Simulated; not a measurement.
# How many bands does the GW gap of ReS2 (layers cut from the bulk crystal) need?, part 2 of 2

Wanted: a G0W0 gap for ReS2 (layers cut from the bulk crystal) that is converged in bands and cutoff, or an estimate of the limit.

G0W0 on PBE, plane waves, PAW; PAW set soft_1. Known limits of the many-body steps: not at the basis limit; coarse mesh for a sheet; no spin polarisation; d states lean on the start; no spin-orbit coupling.

So far. Step 2 (263 empty bands, screening to 22.5 eV): The gap on the mesh goes from 1.47 eV to 2.18 eV, a correction of +0.71 eV. Between the two edge states, bare exchange in place of the xc potential would open the gap by 5.06 eV, and correlation takes back 4.35 eV. Step 3 (744 empty bands, screening to 45 eV): Against the run with 3×3×1 mesh, 263 empty bands, screening to 22.5 eV, PAW set soft_1 files, the gap moves by +0.06 eV.

**4. 1602 empty bands, screening to 75 eV**

The input, input.yaml:

```yaml
crystal:
  lattice:
    - [6.357665358, -0.0033767566, 0.0]
    - [3.1190911668, 5.6574047747, 0.0]
    - [0.0, 0.0, 30.2]
  atoms:
    - { symbol: S, position: [0.3582683423, 0.7692635597, 0.4419683551] }
    - { symbol: S, position: [0.8957908131, 0.7245980455, 0.4478436951] }
    - { symbol: S, position: [0.8586218764, 0.263152861, 0.4549781109] }
    - { symbol: S, position: [0.395811389, 0.2329638561, 0.4604979268] }
    - { symbol: Re, position: [0.6518401096, 0.6405335474, 0.4982297783] }
    - { symbol: Re, position: [0.2240202838, 0.6145324422, 0.4995560248] }
    - { symbol: Re, position: [0.2011098174, 0.042763961, 0.5004439227] }
    - { symbol: Re, position: [0.7732895946, 0.0167629048, 0.5017704558] }
    - { symbol: S, position: [0.0293191229, 0.4243345861, 0.5395020861] }
    - { symbol: S, position: [0.5665070909, 0.3941453228, 0.5450222655] }
    - { symbol: S, position: [0.5293389274, 0.9327025765, 0.552156292] }
    - { symbol: S, position: [0.0668624227, 0.8880363369, 0.5580316449] }
  periodic: [true, true, false]
kpoints:
  mp_grid: { grid: [3, 3, 1] }
hamiltonian:
  xc: pbe
  pseudopotentials: { kind: paw, paw: { folder: soft_1 } }
scf:
  occupations: { method: fixed }
  convergence: { dr2_threshold: 1.0e-10 }
gw:
  n_empty_bands: 1602
  ecut_chi: 75.0
  qp_bands: [v4, c4]
  qp_kpoints: band_edges
  screening: { model: contour_deformation }
```

On the command line:

```sh
dft run input.yaml --threads 3 --pin off --max-ram 92160MiB --backend cuda --events-out ev --progress --plain --runs-dir out --devices 1 --max-vram 13GiB
```

Numbers of over 12 decimals in the logs are rounded to 6 here.

The log of the run:

```text
[...]
GPUs: using 1 of 1 available (devices: 1).
[...]
GPU FFT provider: cuFFT
GPU libraries: cuBLAS 13.8.2, cuFFT 12.4.0, cuSOLVER 12.3.4
Crystal: 12 atoms, lattice volume = 1086.548 Å³
Basis set: ecut = 420 eV, 21233 PW (Γ)
Bands: 66, of which v1, the nominal top of the filled ones, is band 54 counted from 1 (53 counted from 0)
Symmetry: 2 space group operations
[...]
k-points: 5 of 9
[...]
0    58     -3.4995   -18.4965    -3.6100   -22.8379  0.7207    -2.7488    -2.7681  root
[...]
4    55     -4.0627   -16.7301    -3.2688   -20.6727  0.7298    -3.3755    -3.3888  root
     4    56     -3.9643   -15.4390    -3.4261   -19.5269  0.7312    -3.2894    -3.3025  root
     4    57     -3.6945   -15.2958    -3.3848   -19.3280  0.7293    -3.0340    -3.0471  root
     4    58     -3.4950   -15.6440    -3.6129   -19.9338  0.7280    -2.8023    -2.8182  root
[key lines of the parts left out:]
SCF converged after 15 iterations
Free energy (F): -50700.627820 eV
Fermi energy:    -5.795193 eV
```

The job ended after 83 s (1 × NVIDIA H100 80GB HBM3 (shared by 6 runs) with 3 threads of AMD EPYC 7R13 (Zen 3), shared host; peak memory 6.5 GiB; 1.7 min of CPU time).

This step gave:

```
bands summed                                 : 1656
plane waves in the screening matrix          : 1613
G0W0 gap on the mesh                         : 2.259 eV
k of the valence top                         : 0, 0, 0
k of the conduction bottom                   : 0, 0, 0
starting gap on the mesh                     : 1.470 eV
least direct G0W0 gap on the computed points : 2.259 eV
```

Against the run with 3×3×1 mesh, 744 empty bands, screening to 45 eV, PAW set soft_1 files, the gap moves by +0.02 eV.

**5. Changing the k mesh: 6×6×1 mesh, 744 empty bands, screening to 45 eV, PAW set soft_1 files**

Only the mesh changes. It samples the long-range screening, which converges on its own terms. Bands and cutoff differ from the step before, so it is read against an earlier run that matches them.

input.yaml: that of step 4 with these lines changed.

```diff
@@ -20,3 +20,3 @@
 kpoints:
-  mp_grid: { grid: [3, 3, 1] }
+  mp_grid: { grid: [6, 6, 1] }
 hamiltonian:
@@ -26,6 +26,5 @@
   occupations: { method: fixed }
-  convergence: { dr2_threshold: 1.0e-10 }
 gw:
-  n_empty_bands: 1602
-  ecut_chi: 75.0
+  n_empty_bands: 744
+  ecut_chi: 45.0
   qp_bands: [v4, c4]
```

The log of the run:

```text
[...]
GPUs: using 1 of 1 available (devices: 1).
[...]
GPU FFT provider: cuFFT
GPU libraries: cuBLAS 13.8.2, cuFFT 12.4.0, cuSOLVER 12.3.4
Crystal: 12 atoms, lattice volume = 1086.548 Å³
Basis set: ecut = 420 eV, 21233 PW (Γ)
Bands: 66, of which v1, the nominal top of the filled ones, is band 54 counted from 1 (53 counted from 0)
Symmetry: 2 space group operations
[...]
k-points: 20 of 36
[...]
0    58     -3.4976   -18.5356    -3.2990   -22.8361  0.7284    -2.4556    -2.4961  root
[...]
19    55     -4.0445   -16.8972    -2.8741   -20.6999  0.7375    -3.0891    -3.1160  root
    19    56     -3.8187   -17.4837    -3.0280   -21.4592  0.7333    -2.8403    -2.8712  root
    19    57     -3.7949   -15.0266    -3.1127   -19.0237  0.7375    -2.8853    -2.9105  root
    19    58     -3.6855   -14.8834    -3.6301   -19.4603  0.7435    -2.7089    -2.7387  root
[key lines of the parts left out:]
SCF converged after 11 iterations
Free energy (F): -50700.647929 eV
Fermi energy:    -5.778010 eV
```

It took 4.9 min on 1 × NVIDIA H100 80GB HBM3 (shared by 6 runs) with 3 threads; peak memory 8.9 GiB; 8.3 min of CPU time.

Numbers from this step:

```yaml
bands_summed: 798
plane_waves_in_the_screening_matrix: 761
g0w0_gap_on_the_mesh: 2.242 eV
k_of_the_valence_top: 0.1667, 0.1667, 0
k_of_the_conduction_bottom: 0, 0, 0
starting_gap_on_the_mesh: 1.455 eV
least_direct_g0w0_gap_on_the_computed_points: 2.257 eV
```

Against the run with 3×3×1 mesh, 744 empty bands, screening to 45 eV, PAW set soft_1 files, the gap moves by +0.005 eV. A band edge is found at another k point on this mesh.

**6. Convergence and cost**

Times are wall times on 1 × NVIDIA H100 80GB HBM3 (shared by 6 runs) with 3 threads of AMD EPYC 7R13 (Zen 3), shared host, good to a factor of about two.

```tsv
mesh	files	frequency	bands summed	cutoff (eV)	start (eV)	G0W0 (eV)	time	host memory (GiB)
3×3×1	PAW set soft_1	contour deformation	317	22.5	1.470	2.177	24 s	2.0
3×3×1	PAW set soft_1	contour deformation	798	45	1.470	2.237	38 s	3.4
3×3×1	PAW set soft_1	contour deformation	1656	75	1.470	2.259	83 s	6.5
6×6×1	PAW set soft_1	contour deformation	798	45	1.455	2.242	4.9 min	8.9
```

How the two edges are built up, in eV (the quasiparticle level is the starting level plus Σx plus Σc less Vxc):

```tsv
run	edge	start	Σx	Σc	Vxc	Z	QP
317 bands	valence top	-5.80	-21.33	1.93	-19.87	0.75	-5.33
317 bands	conduction bottom	-4.33	-15.76	-2.43	-19.36	0.75	-3.15
798 bands	valence top	-5.80	-21.33	1.56	-19.87	0.74	-5.70
798 bands	conduction bottom	-4.33	-15.76	-2.73	-19.36	0.74	-3.46
1656 bands	valence top	-5.80	-21.33	1.30	-19.87	0.73	-5.96
1656 bands	conduction bottom	-4.33	-15.76	-2.98	-19.36	0.73	-3.70
```

**7. Outcome**

* 317 bands, 22.5 eV: 2.177 eV
* 798 bands, 45 eV: 2.237 eV
* 1656 bands, 75 eV: 2.259 eV
* estimated limit in bands and cutoff: 2.28 eV
* mesh and start: 3×3×1, PBE

**Reading.** A line in one over the bands through the two highest rungs gives 2.28 eV, +0.02 eV from the top rung; the pair below gives 2.28 eV, in fair agreement. The rungs stand 0.10 eV (317 bands), 0.04 eV (798 bands) and 0.02 eV (1656 bands) from it. From 317 to 1656 bands the gap moves by +0.08 eV while the time grows 3.4-fold. Σc changes by −0.63 eV at the valence top and −0.55 eV at the conduction bottom, so the levels themselves move more than the gap between them. On the 6×6×1 mesh in place of 3×3×1 the gap differs by +0.01 eV, of which −0.02 eV is already in the start. The cheapest rung within 0.1 eV of this estimate is that with 798 bands (38 s). The mesh in the plane is coarse for a sheet; gap and any exciton binding can still move on denser ones. The runs have no spin polarisation. For a closed low-spin shell that is the natural state; where a d or f shell is open it is a constraint, and the gap is then not the crystal's own. With d states at the gap, one-shot GW leans hard on its start. The many-body steps are scalar-relativistic: spin-orbit coupling is not in them.

[Paths, hosts, dates, memory and timing lines, banners, echoed tables and standing remarks are left out of the program output.]

[Logs are printed without paths, hosts, clocks, repeated set-up lines and the standing remarks that a program may print on its own settings, such as how far it seeks lower states.]

[Runs of the session that timed out or met a known fault of the program may be left out.]

[Cells called generated may have been cut or substituted from an entry of the Crystallography Open Database or the Materials Project.]

[Hosts, paths, dates, database ids (printed as entryN), source tags and the programs' standing remarks are cut or masked in the printed files.]
